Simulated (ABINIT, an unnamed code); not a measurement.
# Ca2Sn (Fm-3m): changed settings of a GW run in ABINIT, part 2 of 2

Aim: change inputs of a GW run on Ca2Sn (Fm-3m) and see what moves.

ABINIT 10.8.3.22 (patched build); PBEsol and many-body steps on it, plane waves. Known limits of the many-body steps: not at the basis limit; exchange with frozen shells missing; mesh may overstate the screening; no spin-orbit coupling; coarse k mesh.

So far. Step 2 (Screening, 2×2×2 mesh, 88 bands, screening to 114.3 eV): Local fields lower ε∞ by 23 %. On a Γ-centred mesh this coarse the value itself is usually too large, while a short band sum pulls it down. Step 3 (Base): The gap on the mesh goes from 0.63 eV to 1.15 eV, a correction of +0.51 eV.

**5. Point off the mesh**

Level of this step: G0W0 on PBEsol, plane waves, norm-conserving pseudopotentials (ABINIT).

run.abi reads:

```
acell 3*1.0 Angstrom
rprim 
  0.000000000000 3.780530860000 3.780530860000
  3.780530860000 0.000000000000 3.780530860000
  3.780530860000 3.780530860000 0.000000000000
ntypat 2
znucl 20 50
natom 3
typat 1 1 2
xred 
  0.750000000000 0.750000000000 0.750000000000
  0.250000000000 0.250000000000 0.250000000000
  0.000000000000 0.000000000000 0.000000000000
pp_dirpath "pseudos"
pseudos "Ca.upf, Sn.upf"
ecut 32
ngkpt 2 2 2
nshiftk 1
shiftk 0 0 0
kptopt 1
chksymbreak 0
istwfk *1
occopt 1
irdwfk 1
optdriver 4
nband 88
gwcalctyp 0
ecutsigx 32
symsigma 1
nkptgw 1
kptgw 
  0.137 0.291 0
bdgw 
  17 18
ecuteps 4.2
irdscr 1
ppmodel 1
indata_prefix "in"
outdata_prefix "out"
tmpdata_prefix "tmp"
```

The run is started by

```console
> abinit run.abi > log
```

The log of the run:

```text
.Version 10.8.3.22 of ABINIT. v10.8.2 released Aug 2026.

 Symmetries : space group Fm -3 m (#225); Bravais cF (face-center cubic)
================================================================================
 Values of the parameters that define the memory need of the present run
     intxc =       0    ionmov =       0      iscf =       7    lmnmax =       6
     lnmax =       6     mgfft =      54  mpssoang =       3    mqgrid =    3001
     natom =       3  nloc_mem =       1    nspden =       1   nspinor =       1
    nsppol =       1      nsym =      48    n1xccc =    2501    ntypat =       2
    occopt =       1   xclevel =       2
-    mband =          88        mffmem =           1         mkmem =           3
       mpw =        6346          nfft =      157464          nkpt =           3
================================================================================
  Rough estimation (10% accuracy) of disk space for files :
================================================================================

--------------------------------------------------------------------------------
------------- Echo of variables that govern the present computation ------------
--------------------------------------------------------------------------------
 -outvars: echo values of preprocessed input variables --------
            acell      1.8897261259E+00  1.8897261259E+00  1.8897261259E+00 Bohr

             bdgw          17      18
      chksymbreak           0
             ecut      3.20000000E+01 Hartree
          ecuteps      4.20000000E+00 Hartree
         ecutsigx      3.20000000E+01 Hartree
          ecutwfn      3.20000000E+01 Hartree
-          fftalg         112
           irdscr           1
           irdwfk           1

              ixc     -116133
[...]
R(2)=  7.1441679  0.0000000  7.1441679  G(2)=  0.0699872 -0.0699872  0.0699872
 R(3)=  7.1441679  7.1441679  0.0000000  G(3)=  0.0699872  0.0699872 -0.0699872
 Unit cell volume ucvol=  7.2926431E+02 bohr^3
 Angles (23,13,12)=  6.00000000E+01  6.00000000E+01  6.00000000E+01 degrees

--- Pseudopotential description ------------------------------------------------
- Ca Generated using ONCVPSP code by D. R. Hamann
- 20.00000  10.00000  180301                  znucl, zion, pspdat
12 -116133 2 -1 1746                          pspcod,pspxc,lmax,lloc,mmax
     nproj     2     2     2
  pspatm : epsatm=   12.46101000
         --- l  ekb(1:nproj) -->
[...]
pspatm: atomic psp has been read  and splines computed

- Sn Generated using ONCVPSP code by D. R. Hamann
- 50.00000  14.00000  180301                  znucl, zion, pspdat
12 -116133 2 -1 1628                          pspcod,pspxc,lmax,lloc,mmax
     nproj     2     2     2
  pspatm : epsatm=   32.44585810
         --- l  ekb(1:nproj) -->
[...]
1    4.197111    0.728791
             2   -5.271877   -1.523486
 pspatm: atomic psp has been read  and splines computed

   1.95050786E+03                                ecore*ucvol(ha*bohr**3)
--------------------------------------------------------------------------------

 ==== K-mesh for the wavefunctions ====
 Number of points in the irreducible wedge :     3
 Reduced coordinates and weights :

     1)     0.00000000E+00  0.00000000E+00  0.00000000E+00       0.12500
     2)     5.00000000E-01  0.00000000E+00  0.00000000E+00       0.50000
     3)     5.00000000E-01  5.00000000E-01  0.00000000E+00       0.37500

 Together with 48 symmetry operations and time-reversal symmetry
 yields     8 points in the full Brillouin Zone.

--- !ERROR
message: |
    k-point [ 1.3700E-01,  2.9100E-01,  0.0000E+00]  not in the list of k points treated in the preparatory SCF run.
     Change kptgw, or shiftk of previous run.

--- from the log ---
k-point [ 1.3700E-01,  2.9100E-01,  0.0000E+00]  not in the list of k points treated in the preparatory SCF run.
     Change kptgw, or shiftk of previous run.
```

The run stopped with an error.

The program's words: k-point [ 1.3700E-01,  2.9100E-01,  0.0000E+00]  not in the list of k points treated in the preparatory SCF run. Change kptgw, or shiftk of previous run.

The fault put into this input: point off the mesh.

**6. Side by side**

| run | mesh | bands | screening cutoff (eV) | DFT gap (eV) | gap on the mesh (eV) | direct (eV) | ε∞ used |
| --- | --- | --- | --- | --- | --- | --- | --- |
| base | 2×2×2 | 88 | 114.3 | 0.631 | 1.145 | 1.425 | 46.34 |
| fewer bands in the self-energy | 2×2×2 | 37 | 114.3 | 0.631 | 0.934 | 1.212 | 46.34 |

**7. Outcome**

| Property | Result |
| --- | --- |
| base | 1.145 eV |
| fewer bands in the self-energy | 0.934 eV |
| known limits | not at the basis limit; exchange with frozen shells missing; mesh may overstate the screening; no spin-orbit coupling; coarse k mesh |

Fewer bands in the self-energy: −0.211 eV against base (keys changed: nband). Bands and cutoff are finite, so the gap is not at the basis limit. The miss can reach some tenths of an eV and take either sign; the mesh is an error of its own. The 2×2×2 mesh is coarse for this cell, which bears on the long-range parts of exchange and screening. The norm-conserving file of at least one element keeps a d shell over frozen s and p shells of the same row. Exchange with those shells is missing from the self-energy, an error of 0.3 to 0.9 eV in cases checked, whose sign depends on which edge lies on those atoms. For the PBEsol start: The RPA ε∞ on this mesh reaches over 25; with a narrow direct gap a coarse mesh can overstate it, and the correction is then too small. The many-body steps are scalar-relativistic: spin-orbit coupling is not in them.

[Paths, hosts, dates, memory and timing lines, banners, echoed tables and standing remarks are left out of the program output.]

[Logs are printed without paths, hosts, clocks, repeated set-up lines and the standing remarks that a program may print on its own settings, such as how far it seeks lower states.]

[Runs of the session that timed out or met a known fault of the program may be left out.]

[Hosts, paths, dates, database ids (printed as entryN), source tags and the programs' standing remarks are cut or masked in the printed files.]

[G0W0 gaps are taken among the corrected bands and points alone; a level outside them can change the order at an edge.]

[Where the unnamed code stands beside ABINIT at settings called matched, ABINIT's density can come from a denser mesh and the files from another edition; pairs whose starting gaps differed by over 0.03 eV were left out, so agreement reads better than it is.]
